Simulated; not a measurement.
# The (111) face of fcc Au (6-atom slab): surface electronic structure, part 2 of 2

Aim: the bands that angle-resolved photoemission would see on the (111) face of fcc Au (6-atom slab), and the vacuum level. Spin–orbit coupling is left out of the bands unless a step names it.

What experiments report for this system:
- Work function, clean Au(111): 5.3 eV (UPS He I secondary electron cutoff; single crystal, sputtered and annealed in ultra-high vacuum). “Growth Dynamics of Ultrathin Films of Benzo[1,2-b:4,5-b’]dithiophene Derivatives on Au(111): A Photoelectron Spectroscopy Investigation”, 2023, pmc:10116645.
- Band energy, onset of the Au(111) 2D surface state relative to the Fermi level, given as sample bias: -0.45 V (scanning tunneling spectroscopy, I(V) and lock-in dI/dV; flame-annealed 200 nm Au(111) film on mica, ultra-high vacuum; 77 K; Onset read from a small kink in a grid-averaged open-loop I(V) curve at 77 K; herringbone-reconstructed surface of a 200 nm film on mica.). “Dual modulation STM: Simultaneous high-resolution mapping of the differential conductivity and local tunnel barrier height demonstrated on Au(111)”, 2021, arxiv:2107.14612.
- Work function, Au(111) clean surface, sample 2 (higher surface quality), slow-end cutoff at normal emission: 5.5553 eV (laser ARPES (5.988 eV), slow-end cutoff; single crystal, Ar-ion sputtered and annealed at 550 K; value unchanged from 30 to 90 K; 30 K; Averaged over 30-90 K; uncertainty is the scatter only; work function depends on surface quality (sample 1 gives 5.5034 eV)). “Work function seen with sub-meV precision through laser photoemission”, 2020, arxiv:2009.09765.

DFT, PBEsol, plane-wave PAW, scalar-relativistic; PAW set soft_1.

So far, work function, upper face (eV): step 2 (relaxing the atoms) 5.29.

### Step 3. Layer-resolved bands, DOS and potential

This is the main run. States are solved along the surface zone's path and weighed by where they lie along the normal, since photoemission sees the top layers.

File input.yaml:

```yaml
crystal:
  lattice:
    - [2.8779245994, 0.0, 0.0]
    - [1.4389622997, 2.4923558133, 0.0]
    - [0.0, 0.0, 27.749077978]
  atoms:
    - { symbol: Au, position: [0.0, 0.0, 0.713120217] }
    - { symbol: Au, position: [0.3333333333, 0.3333333333, 0.6269583129] }
    - { symbol: Au, position: [0.6666666667, 0.6666666667, 0.542340427] }
    - { symbol: Au, position: [0.0, 0.0, 0.457659573] }
    - { symbol: Au, position: [0.3333333333, 0.3333333333, 0.3730416871] }
    - { symbol: Au, position: [0.6666666667, 0.6666666667, 0.286879783] }
kpoints:
  mp_grid: { grid: [18, 18, 1] }
scf:
  occupations: { method: fermi_dirac, width: 0.05 }
  n_extra_bands: 8
hamiltonian:
  xc: pbesol
  pseudopotentials: { kind: paw, paw: { folder: soft_1 }, xc_functional: pbe }
output:
  forces: true
  write_potential: true
  volumetric_format: []
  dos:
    projected: true
    de: 0.05
    e_range: [-30, 12]
    method: { smearing: { sigma: 0.15, scheme: gaussian } }
  eigenstates:
    kpoints:
      - [-0.33333333, 0.33333333, 0.0]
      - [-0.36666667, 0.31666667, 0.0]
      - [-0.4, 0.3, 0.0]
      - [-0.43333333, 0.28333333, 0.0]
      - [-0.46666667, 0.26666667, 0.0]
      - [0.5, 0.25, 0.0]
      # [... 40 more points ...]
      - [-0.36666667, 0.26666667, 0.0]
      - [-0.35, 0.3, 0.0]
    e_range: [-8.0, 4.0]
    unfold:
      supercell_matrix: [[1, 0, 0], [0, 1, 0], [0, 0, 1]]
      layers:
        axis: 3
        edges: [0.142731, 0.41535, 0.41545, 0.584549, 0.584649, 0.857269]
```

Run with:

```bash
$ dft run input.yaml --threads 8 --pin off --max-ram 22528MiB --backend cpu --events-out ev --progress --plain --runs-dir out
```

Numbers of over 12 decimals in the logs are rounded to 6 here.

The log of the run:

```text
[...]
Crystal: 6 atoms, lattice volume = 199.039 Å³
Basis set: ecut = 420 eV, 3897 PW (Γ), exchange–correlation on 40×40×384 points (8 copies of the dense FFT grid, shifted against one another)
Bands: 65, of which v1, the nominal top of the filled ones, is band 57 counted from 1 (56 counted from 0)
Symmetry: 12 space group operations
[...]
k-points: 37 of 324
[...]
SCF iter   1: F=—  HF=-78054.088512 eV  |F-HF|=—  |Δ(HF+E_count)|=         —  Δρ=5.32e-2  dr2=7.10e0  ethr=3.10e-3  ⟨swp⟩=7.4  Hψ=9474  notcnv=0  defer=5
[...]
SCF iter   9: F=-78052.189642 eV  HF=-78052.189642 eV  |F-HF|=1.22e-8  |Δ(HF+E_count)|=   7.09e-8  Δρ=3.79e-6  dr2=3.05e-8  ethr=8.77e-11  ⟨swp⟩=19.4  Hψ=20939  notcnv=0
SCF 1 converged in 9 iterations: F = -78052.189642 eV  dr2 = 3.05e-8
[...]
NSCF: frozen V_eff on 48 k-points
[...]
SCF converged after 9 iterations
Free energy (F): -78052.189642 eV
[...]
Internal energy: -78052.180966 eV  (E = F + TS)
E sigma→0 (E₀):  -78052.185304 eV
Entropy (-TS):   -0.008676 eV (-1.446 meV/atom)
Fermi energy:    7.818844 eV
[...]
--- Forces (eV/Å), atoms counted from 1 ---
  atom   1  Au     0.00000000    -0.00000000    -0.01511458
  atom   2  Au     0.00000000    -0.00000000     0.04565666
  atom   3  Au     0.00000000     0.00000000    -0.01182972
  atom   4  Au     0.00000000    -0.00000000     0.01182972
  atom   5  Au    -0.00000000     0.00000000    -0.04565666
  atom   6  Au     0.00000000     0.00000000     0.01511458
  max |Σ_I F_I| component: 3.47e-18 eV/Å
--- Band table (eV; the first three rows and the last of 37) ---
  k-point 0: bands = [... 53 lower, 5.3993, 5.3993, 5.7474, 5.7474, 5.9169, 5.9169, 7.0435, 7.7055, ... 4 higher]
  k-point 1: bands = [... 53 lower, 5.3992, 5.4970, 5.6069, 5.7485, 5.9215, 5.9621, 7.2957, 8.0401, ... 4 higher]
  k-point 2: bands = [... 53 lower, 5.2447, 5.3971, 5.5849, 5.7508, 5.9344, 6.3981, 7.8175, 8.7883, ... 4 higher]
  k-point 36: bands = [... 53 lower, 5.8085, 10.5255, 10.5778, 10.5778, 11.0301, 11.2299, 11.2299, 12.5908, ... 4 higher]
```

Run time: 10 s. Hardware: 8 threads of Arm Neoverse V1, shared host; peak memory 1 GiB.

In the SCF lines HF is the Harris–Foulkes energy and dr2 the Hartree energy of the density residual, in eV; the loop may stop once dr2 is under the threshold and the program's other checks hold. Hψ counts applications of the Hamiltonian.

Numbers from this step:

```
free energy                                    : -78052.1896 eV
energy at zero smearing                        : -78052.1853 eV
smearing term TS                               : 0.008676 eV
Fermi energy                                   : 7.819 eV
zero of energy                                 : Fermi level
share of occupied states in no projected shell : 0.0141 of the occupied states in the window
DOS at the Fermi level                         : 1.212 states/eV/cell
work function, upper face                      : 5.341 eV
work function, lower face                      : 5.341 eV
```

A(k,E), total over k along the path and E. Zero: Fermi level.

Values in eV⁻¹, 12 rows by 16 columns, each cell a mean:
```
 3.3  1.0  0.6  0.4  0.3  0.0  0.0  0.0  0.1  0.6  0.2  1.2  1.2  1.1  1.8  3.3
 1.7  0.9  0.7  0.5  0.6  0.1  0.1  0.1  0.4  0.4  0.8  0.7  0.7  1.5  2.8  2.2
 0.5  1.4  0.9  0.6  0.7  0.6  0.1  0.2  0.7  0.9  0.5  0.8  2.7  3.2  1.6  0.2
 0.2  1.4  1.0  0.8  0.7  1.0  0.7  1.0  0.9  0.5  0.9  0.9  1.8  1.3  0.2  0.2
 0.2  0.6  1.9  1.0  1.0  0.8  1.4  1.1  0.8  1.0  0.9  1.7  1.5  0.6  0.3  0.2
 2.0  3.1  3.9  2.7  2.0  2.4  2.5  2.4  2.3  2.4  2.9  6.3  6.6  4.9  2.9  2.0
 4.9  3.9  4.3  6.8  5.7  6.1  6.7  6.4  5.4  5.7  8.6  6.7  4.9  6.0  6.1  5.2
 6.6  6.2  5.3  5.9  7.7  6.6  5.7  6.2  7.5  8.3  5.8  3.9  3.6  3.9  5.0  6.4
 5.7  5.7  6.6  6.5  8.1 10.9 12.2 11.7  9.7  7.1  6.1  4.9  4.4  4.6  5.1  5.7
 7.4  7.0  6.6  6.6  4.7  2.8  1.9  2.3  3.6  4.4  3.3  2.6  2.7  3.5  5.7  7.3
 3.3  4.0  4.1  3.0  2.8  1.2  0.5  0.7  2.1  3.3  4.4  5.0  5.0  5.3  4.8  3.4
 0.3  0.4  0.8  1.7  1.5  2.4  2.6  2.6  1.9  1.7  2.3  2.4  2.6  1.9  0.6  0.3
```
Columns: k along the path (Å⁻¹) from 0 to 3.44; rows upwards: E (eV) from -7.7 to 3.7.

A(k,E), top over k along the path and E. Zero: Fermi level.

Ten even steps from '0' (0.01 eV⁻¹) to '9' (4.31 eV⁻¹), each cell a mean:
```
321000000000000000000011110122
210000000000000000000000001122
101000000000000000000000012211
010000000000000000000010122100
001000000000000000000002321000
001100001000000000000011110000
000110000100000100000011100000
000110000011111000000010000000
000011001001110000001111000000
000012110100000100111233210000
223334212222332222225766654322
543224654455555433578644565555
233444455555655555665333334432
444333456544334566653332333444
666654446666666776643333323456
443345556899999875444322234444
445555544444444444332333322344
665555542100000122222111123566
333433331000000012343333344433
011122112200000132123344433110
000001111122222211122222210000
000000110101111101110000000000
```
Columns: k along the path (Å⁻¹) from 0 to 3.44; rows upwards: E (eV) from -7.7 to 3.7.

A(k,E), middle over k along the path and E. Zero: Fermi level.

Values in eV⁻¹, 12 rows by 16 columns, each cell a mean:
```
1.08 0.30 0.24 0.10 0.08 0.01 0.01 0.01 0.02 0.16 0.05 0.50 0.47 0.45 0.54 0.89
0.65 0.26 0.22 0.18 0.17 0.03 0.02 0.02 0.12 0.11 0.28 0.21 0.24 0.35 0.81 1.00
0.23 0.40 0.23 0.19 0.19 0.14 0.03 0.06 0.18 0.25 0.15 0.20 0.77 1.09 0.75 0.10
0.06 0.48 0.27 0.26 0.16 0.22 0.15 0.21 0.20 0.16 0.26 0.25 0.60 0.53 0.09 0.05
0.08 0.25 0.57 0.29 0.36 0.19 0.23 0.20 0.27 0.32 0.27 0.50 0.53 0.20 0.10 0.08
0.73 1.11 1.37 0.75 0.61 0.78 0.69 0.77 0.71 0.70 0.79 1.83 2.19 1.55 1.01 0.71
1.42 0.97 1.05 1.90 1.45 1.45 1.80 1.55 1.34 1.48 2.60 2.21 1.44 1.74 1.69 1.49
1.85 1.88 1.83 1.97 2.31 2.14 2.05 2.15 2.16 2.41 1.65 1.18 1.12 1.25 1.52 1.81
1.71 1.63 1.81 1.91 2.78 3.82 4.26 4.08 3.45 2.64 2.35 1.80 1.57 1.57 1.56 1.69
2.43 2.35 2.30 2.47 2.01 1.38 0.89 1.09 1.69 1.74 1.07 0.86 0.91 1.13 1.84 2.42
1.79 1.96 1.77 1.18 0.87 0.26 0.16 0.19 0.52 1.11 1.50 1.55 1.46 1.77 2.13 1.81
0.13 0.17 0.42 0.71 0.55 0.84 0.76 0.80 0.75 0.56 1.03 1.23 1.33 0.99 0.29 0.14
```
Columns: k along the path (Å⁻¹) from 0 to 3.44; rows upwards: E (eV) from -7.7 to 3.7.

Peaks of A(k,E) at the labelled points: for each region the eleven nearest the zero at most, each over 6 % of that point's highest, and the highest may be left out; weight and spread sum the levels within three half widths or 0.3 eV, so near peaks share levels. Peaks of the spectral function, the first 40 of 86 rows:

```tsv
point	weight on	E (eV)	A (1/eV)	weight near the peak	rms spread of levels (eV)
K	total	-6.02	7.707	6	0.195
K	total	-5.64	8.845	9	0.295
K	total	-5.28	8.868	8	0.224
K	total	-4.58	7.581	4	0.107
K	total	-3.86	9.796	4	0.009
K	total	-3.32	8.429	5	0.13
K	total	-3.1	6.758	5	0.13
K	total	-2.08	9.155	6	0.11
K	total	2.74	6.631	3	0.025
K	total	3.4	5.386	3	0.094
K	top	-6.02	1.603	1.508	0.189
K	top	-5.64	2.721	2.473	0.282
K	top	-5.26	3.222	2.832	0.23
K	top	-5.14	3.174	1.864	0.106
K	top	-4.58	2.244	1.11	0.107
K	top	-3.86	4.58	1.987	0.009
K	top	-3.3	2.132	1.504	0.131
K	top	-3.06	2.605	1.504	0.131
K	top	-2.2	3.084	2.024	0.112
K	top	2.74	1.6	0.69	0.026
K	top	3.4	2.218	1.281	0.095
K	middle	-6.02	4.498	2.981	0.186
K	middle	-5.64	3.399	4.052	0.285
K	middle	-5.4	3.062	2.335	0.183
K	middle	-4.6	3.1	1.78	0.108
K	middle	-3.32	4.186	1.993	0.062
K	middle	-2.06	3.335	1.95	0.103
K	middle	2.76	3.434	1.619	0.02
K	middle	3.38	0.949	0.438	0.09
Γ	total	-7.52	2.92	3	0.166
Γ	total	-7.18	4.65	3	0.166
Γ	total	-4.54	17.47	11	0.12
Γ	total	-4.04	12.86	9	0.205
Γ	total	-3.06	10.41	7	0.141
Γ	total	-2.84	9.461	9	0.259
Γ	total	-2.42	6.717	7	0.309
Γ	total	-2.04	7.532	6	0.215
Γ	total	-0.78	2.521	1	0
Γ	total	-0.12	2.383	1	0
Γ	top	-7.18	2.003	1.056	0.121
```

The DOS has structure finer than the step of the table below, so its rows give means over 0.5 eV, whole bins alone (the curve runs from -11.5 to 5.47 eV). Peaks (eV: height): total -6.03: 10.7, -4.33: 16.1, -2.02: 16.4; Au 5d -6.03: 9.39, -4.42: 15.3, -2.02: 15.9; Au 6s -7.53: 1.34, -6.72: 1.88, 1.88: 1.40, 4.17: 1.25; Au 6p* 1.88: 1.18, 2.88: 0.809, 3.48: 0.914, 5.08: 2.01.

* holds the states left over by the projection beside any projected weight of its own. DOS against E, zero at the Fermi level; means over each step; values in states/eV/cell:

```tsv
E (eV)	total	Au 5d	Au 6s	Au 6p*
-10.5	0	0	0	0
-10.0	0.0213	2.6e-5	0.0211	1.1e-4
-9.5	0.212	7.3e-4	0.210	0.00149
-9.0	0.402	0.00642	0.391	0.00421
-8.5	0.560	0.0217	0.531	0.00724
-8.0	0.860	0.0825	0.765	0.0127
-7.5	1.51	0.434	1.06	0.0199
-7.0	4.18	2.50	1.65	0.0362
-6.5	7.85	6.21	1.58	0.0561
-6.0	9.69	8.53	1.07	0.0860
-5.5	8.23	7.76	0.365	0.107
-5.0	10.9	10.4	0.369	0.139
-4.5	14.6	13.8	0.536	0.205
-4.0	13.4	12.6	0.531	0.214
-3.5	11.6	11.0	0.470	0.199
-3.0	11.9	11.4	0.396	0.159
-2.5	12.0	11.5	0.346	0.121
-2.0	14.5	14.0	0.407	0.0855
-1.5	5.11	4.51	0.523	0.0750
-1.0	1.74	1.000	0.629	0.116
-0.5	1.83	0.753	0.809	0.271
0.0	1.60	0.585	0.730	0.288
0.5	2.01	0.522	0.941	0.548
1.0	1.78	0.398	0.857	0.526
1.5	1.70	0.286	0.772	0.641
2.0	2.04	0.289	0.942	0.806
2.5	1.45	0.151	0.646	0.648
3.0	1.67	0.164	0.865	0.642
3.5	1.97	0.169	1.02	0.780
4.0	1.85	0.123	0.928	0.803
4.5	2.43	0.120	0.757	1.56
5.0	2.42	0.0830	0.509	1.83
```

Sums over each group's atoms; a table of it gives point samples, which can step over narrow peaks. Table of DOS of the group by E, zero at the Fermi level; 7 of 10 lines; values in states/eV:

```tsv
E (eV)	other layers: Au 5d	layer 1: Au 5d	layer 2: Au 5d	layer 3: Au 5d	middle: Au 5d	other layers: Au 6s	layer 1: Au 6s
-11	0	0	0	0	0	0	0
-10	0	0	0	3.3e-6	3.3e-6	0.00226	3.0e-4
-9	0.00206	5.3e-4	0.00153	0.00113	0.00113	0.112	0.0210
-8	0.0222	0.00669	0.0155	0.0216	0.0216	0.251	0.0715
-7	0.566	0.123	0.442	0.652	0.652	0.510	0.194
-6	3.09	1.11	1.98	1.36	1.36	0.452	0.336
-5	3.26	1.45	1.81	1.99	1.99	0.133	0.0626
-4	4.57	2.70	1.87	1.75	1.75	0.159	0.102
-3	3.89	2.46	1.43	1.75	1.75	0.159	0.121
-2	5.06	2.49	2.57	2.32	2.32	0.166	0.129
-1	0.306	0.143	0.163	0.204	0.204	0.222	0.120
0	0.167	0.0751	0.0918	0.110	0.110	0.233	0.0905
1	0.120	0.0576	0.0625	0.0763	0.0763	0.297	0.120
2	0.102	0.0535	0.0483	0.0538	0.0538	0.323	0.154
3	0.0532	0.0270	0.0262	0.0318	0.0318	0.287	0.154
4	0.0431	0.0246	0.0185	0.0137	0.0137	0.327	0.196
5	0.0281	0.0128	0.0153	0.0152	0.0152	0.191	0.0915
```

This run's widths, added to any smearing of the DOS itself: Gaussian 0.35 eV, Lorentzian 0.1 eV. Intensity against binding energy, zero at the Fermi level; values in % of the maximum within 13 eV:

```tsv
binding energy (eV)	21.2 eV	40.8 eV	1253.6 eV	1486.7 eV	8047.8 eV
-1	0.416	0.421	0.419	0.419	0.432
0	3.29	3.15	3.49	3.50	4.19
1	9.61	9.52	9.90	9.91	10.9
2	94.9	96.1	94.6	94.6	94.3
3	82.5	86.1	81.7	81.7	81.4
4	90.9	94.4	90.2	90.1	90.0
5	74.0	72.4	74.3	74.3	74.4
6	59.4	57.4	60.1	60.2	61.4
7	18.8	16.5	20.0	20.1	22.6
8	1.56	1.35	2.00	2.02	3.28
9	0.498	0.424	0.714	0.723	1.37
10	0.238	0.227	0.260	0.261	0.326
11	0.159	0.156	0.162	0.163	0.172
```

Maxima picked by a test of local sharpness, so broad peaks and shoulders can be missing; peaks within 0.45 eV of a curve's cut are left out. Valence peaks, by row:

```tsv
photon energy (eV)	binding energy (eV)	height (% of the maximum within 13 eV)	main shell	its share (%)
21.2	5.95	59.73	Au 5d	99.64
21.2	4.35	100	Au 5d	99.83
21.2	3.3	83.41	Au 5d	99.83
21.2	2.05	96.38	Au 5d	99.89
40.8	5.95	57.97	Au 5d	99.93
40.8	4.3	100	Au 5d	99.97
40.8	2.1	98.02	Au 5d	99.98
1254	6	60.43	Au 5d	98.7
1254	4.35	100	Au 5d	99.56
1254	3.3	82.84	Au 5d	99.58
1254	2.05	95.94	Au 5d	99.67
1487	6	60.47	Au 5d	98.66
1487	4.35	100	Au 5d	99.55
1487	3.3	82.8	Au 5d	99.57
1487	2.05	95.91	Au 5d	99.66
8048	6	61.73	Au 5d	95.87
8048	4.35	100	Au 5d	98.59
8048	3.3	82.6	Au 5d	98.66
8048	2.05	95.58	Au 5d	98.92
```

The planar mean, electrostatic potential oscillates, so the rows of the table below give means over windows of 2.38 Å about each position, cut where the curve ends. Its maxima inside the range that stand out by 2 % of the span (Å: eV): 9.1: 0.879, 11.6: 0.471, 13.9: 0.515, 16.2: 0.471, 18.6: 0.879. Its minima: 7.9: -16.5, 10.4: -16.7, 12.7: -16.8, 15.0: -16.8, 17.3: -16.7, 19.8: -16.5.

From the Fermi level. Planar mean, electrostatic potential against z; means over each step:

z (Å), planar mean, electrostatic potential (eV) and a bar from the least value:
```
     1.19        5.3 ##############################
     3.57        5.3 ##############################
     5.95        4.3 ############################
     8.33       -7.9 #
    10.71       -8.4 
    13.09       -8.4 
    15.47       -8.4 
    17.85       -8.2 
    20.23       -6.8 ####
    22.61        5.2 ##############################
    24.99        5.3 ##############################
    27.37        5.3 ##############################
```

Shapes are the site's partial DOS without matrix elements, which overweights lines from ligand s bands. The intensity, Au L-beta5 by emission energy less the core level's binding energy, zero at the Fermi level; read off at these points:

```tsv
emission energy less the core level's binding energy (eV)	intensity, Au L-beta5 (% of the unpolarised maximum)
-11.50	15.7
-11.00	17.9
-10.50	20.5
-10.00	23.7
-9.50	27.6
-9.00	32.4
-8.50	38.2
-8.00	45.0
-7.50	52.9
-7.00	61.6
-6.50	70.5
-6.00	79.2
-5.50	87.1
-5.00	93.4
-4.50	97.8
-4.00	99.9
-3.82	100.0
-3.50	99.4
-3.00	96.4
-2.50	91.0
-2.00	83.5
-1.50	74.6
-1.00	65.0
-0.50	55.7
0.00	47.3
0.50	40.0
1.00	33.9
```

Window up to 5.5 eV. Shell moments, by row:

```tsv
element	shell	occupied states an atom	centre of occupied part (eV)	rms width of occupied part (eV)	centre up to the window's top (eV)	rms width up to the window's top (eV)
Au	6s	1.089	-5.147	2.685	-2.028	4.441
Au	6p*	0.1728	-3.172	2.072	2.32	3.02
Au	5d	9.736	-3.918	1.544	-3.794	1.754
```

Recipe: projected DOS times atomic cross section and asymmetry factor (unpolarised light, 45° from the beam), occupied states only, Fermi edge at 300 K, a Lorentzian width of 0.1 eV growing by 0 eV per eV of binding energy, and a resolution of 0.35 eV. Each atom is damped by exp[−depth/(λ cos θ)], θ = 0° from the normal, λ from the universal curve. Curves are cut 10 eV under the photon energy, above any shell that the free atom's threshold puts out of reach, or at the lower edge of the window: 11.2 eV at 21.2 eV, 11.6 eV at 40.8 eV, 11.6 eV at 1253.6 eV, 11.6 eV at 1486.7 eV and 11.6 eV at 8047.8 eV. A star in tables and legends marks shells that hold the states left over by the projection (1.4 % of the filled ones), a stand-in for orbitals that the files don't project on. Matrix elements of the solid and inelastic losses aren't modelled, nor non-dipole terms, which matter above 3 keV.

How the area divides among the shells (%):

```tsv
shell	21.2 eV	40.8 eV	1253.6 eV	1486.7 eV	8047.8 eV
Au 6s	0.3	0.0	1.1	1.1	3.6
Au 5d	99.6	99.9	98.8	98.8	96.3
```

Cross sections used, in Mb an electron:

```tsv
shell	21.2 eV	40.8 eV	1253.6 eV	1486.7 eV	8047.8 eV
Au 6s	0.081	0.013	3.6e-4	2.8e-4	1.5e-5
Au 5d	3.0	3.4	0.0033	0.0024	3.9e-5
```

Regions along c: top from 16.2 to 23.8 Å, middle from 11.5 to 16.2 Å.

States with weight above 0.08 nearest the zero at K of the zone, within the window kept, -8.0 to 4.0 eV (levels that the program groups as degenerate share a row):

```tsv
E (eV)	weight, total	weight, top	weight, middle
-3.33	2.00	0.53	0.94
-3.31	1.00	0.03	0.94
-3.06	2.00	0.94	0.12
-2.28	2.00	0.75	0.50
-2.18	1.00	0.42	0.15
-2.05	2.00	0.45	1.10
-2.01	1.00	0.40	0.20
2.71	1.00	0.35	0.30
2.76	2.00	0.34	1.32
3.21	1.00	0.44	0.12
```

States with weight above 0.08 nearest the zero at Γ of the zone, within the window kept, -8.0 to 4.0 eV (levels that the program groups as degenerate share a row):

```tsv
E (eV)	weight, total	weight, top	weight, middle
-4.02	2.00	0.94	0.12
-3.12	2.00	0.23	1.54
-3.05	2.00	0.76	0.47
-2.84	1.00	0.33	0.34
-2.79	2.00	0.83	0.34
-2.42	2.00	0.59	0.81
-2.07	2.00	0.96	0.09
-1.90	2.00	0.66	0.69
-0.78	1.00	0.44	0.11
-0.11	1.00	0.41	0.17
```

States with weight above 0.08 nearest the zero at M of the zone, within the window kept, -8.0 to 4.0 eV (levels that the program groups as degenerate share a row):

```tsv
E (eV)	weight, total	weight, top	weight, middle
-1.73	1.00	0.39	0.23
-1.62	1.00	0.20	0.61
-1.38	1.00	0.50	0.00
-1.38	1.00	0.49	0.01
-0.40	1.00	0.30	0.40
0.51	1.00	0.33	0.34
1.04	1.00	0.30	0.41
1.13	1.00	0.21	0.58
1.39	1.00	0.46	0.08
1.40	1.00	0.42	0.16
```

The largest force component on a free atom is 0.046 eV/Å, a little over the usual target of 0.03 eV/Å. The work function differs by 0.05 eV from that of the relaxation's coarser mesh, a measure of the mesh error. At the Fermi level the DOS is 1.21 states/eV a cell.

### Step 4. Results

```
work function                                                                 : 5.34 eV
states held at the top                                                        : -1.38 eV at M (49 % on each face); -1.38 eV at M (50 % on each face); -2.07 eV at Γ (48 % on each face)
Au 5d centre of the filled part above −10 eV, from the plotted curve, layer 1 : -3.59 eV
Au 5d centre of the filled part above −10 eV, from the plotted curve, layer 3 : -4.10 eV
Au 5d centre of the filled part above −10 eV, from the plotted curve, middle  : -4.10 eV
```

What this shows: The Fermi level of the (111) face of fcc Au (6-atom slab) lies 5.34 eV below the vacuum. 3 levels of weight over 0.3 between −3.0 and 3.0 eV at the labelled points keep to the outer layers (over 36 % in the top region, under 6 % in the middle), as surface states do (in so thin a slab a quantum-well level with a node in the middle can look the same); of these the nearest to the zero is at -1.38 eV (M). At 21.2 eV the valence spectrum has its highest listed peaks within 10.8 eV at 2.0 eV (Au 5d), 3.3 eV (Au 5d), 4.3 eV (Au 5d) and 6.0 eV (Au 5d). At 1486.7 eV the valence spectrum has its highest listed peaks within 11.2 eV at 2.0 eV (Au 5d), 3.3 eV (Au 5d), 4.3 eV (Au 5d) and 6.0 eV (Au 5d). The shell named is the one with most of the intensity, cross sections included, not always the one with most states there. Against experiment, the work function is 5.34 eV here and 5.30 eV measured (“Growth Dynamics of Ultrathin Films of Benzo[1,2-b:4,5-b’]dithiophene Derivatives on Au(111): A Photoelectron Spectroscopy Investigation”, 2023, pmc:10116645), alike to 0.05 eV. Papers on this face give 5.3 to 5.5553 eV, so a single measurement carries that much doubt. The real face reconstructs, while this slab keeps the 1×1 cell of the cut. Small or evenly spaced maxima in the DOS and spectra can be ripples of the k-mesh or the slab's few quantum-well levels. Spin–orbit coupling is left out, which matters for the heavy atoms here. The slab's own atoms span 11.8 Å, so bulk bands appear as a few quantum-well levels, and states of the two faces can mix.

[Logs are printed without paths, hosts, clocks, repeated set-up lines and the standing remarks that a program may print on its own settings, such as how far it seeks lower states.]

[Hosts, paths, dates, database ids (printed as entryN), source tags and the programs' standing remarks are cut or masked in the printed files.]

[Maps of the electrostatic potential energy from the program leave out the sawtooth potential of an applied field or a dipole correction, so their vacuum need not be flat; work functions include it.]
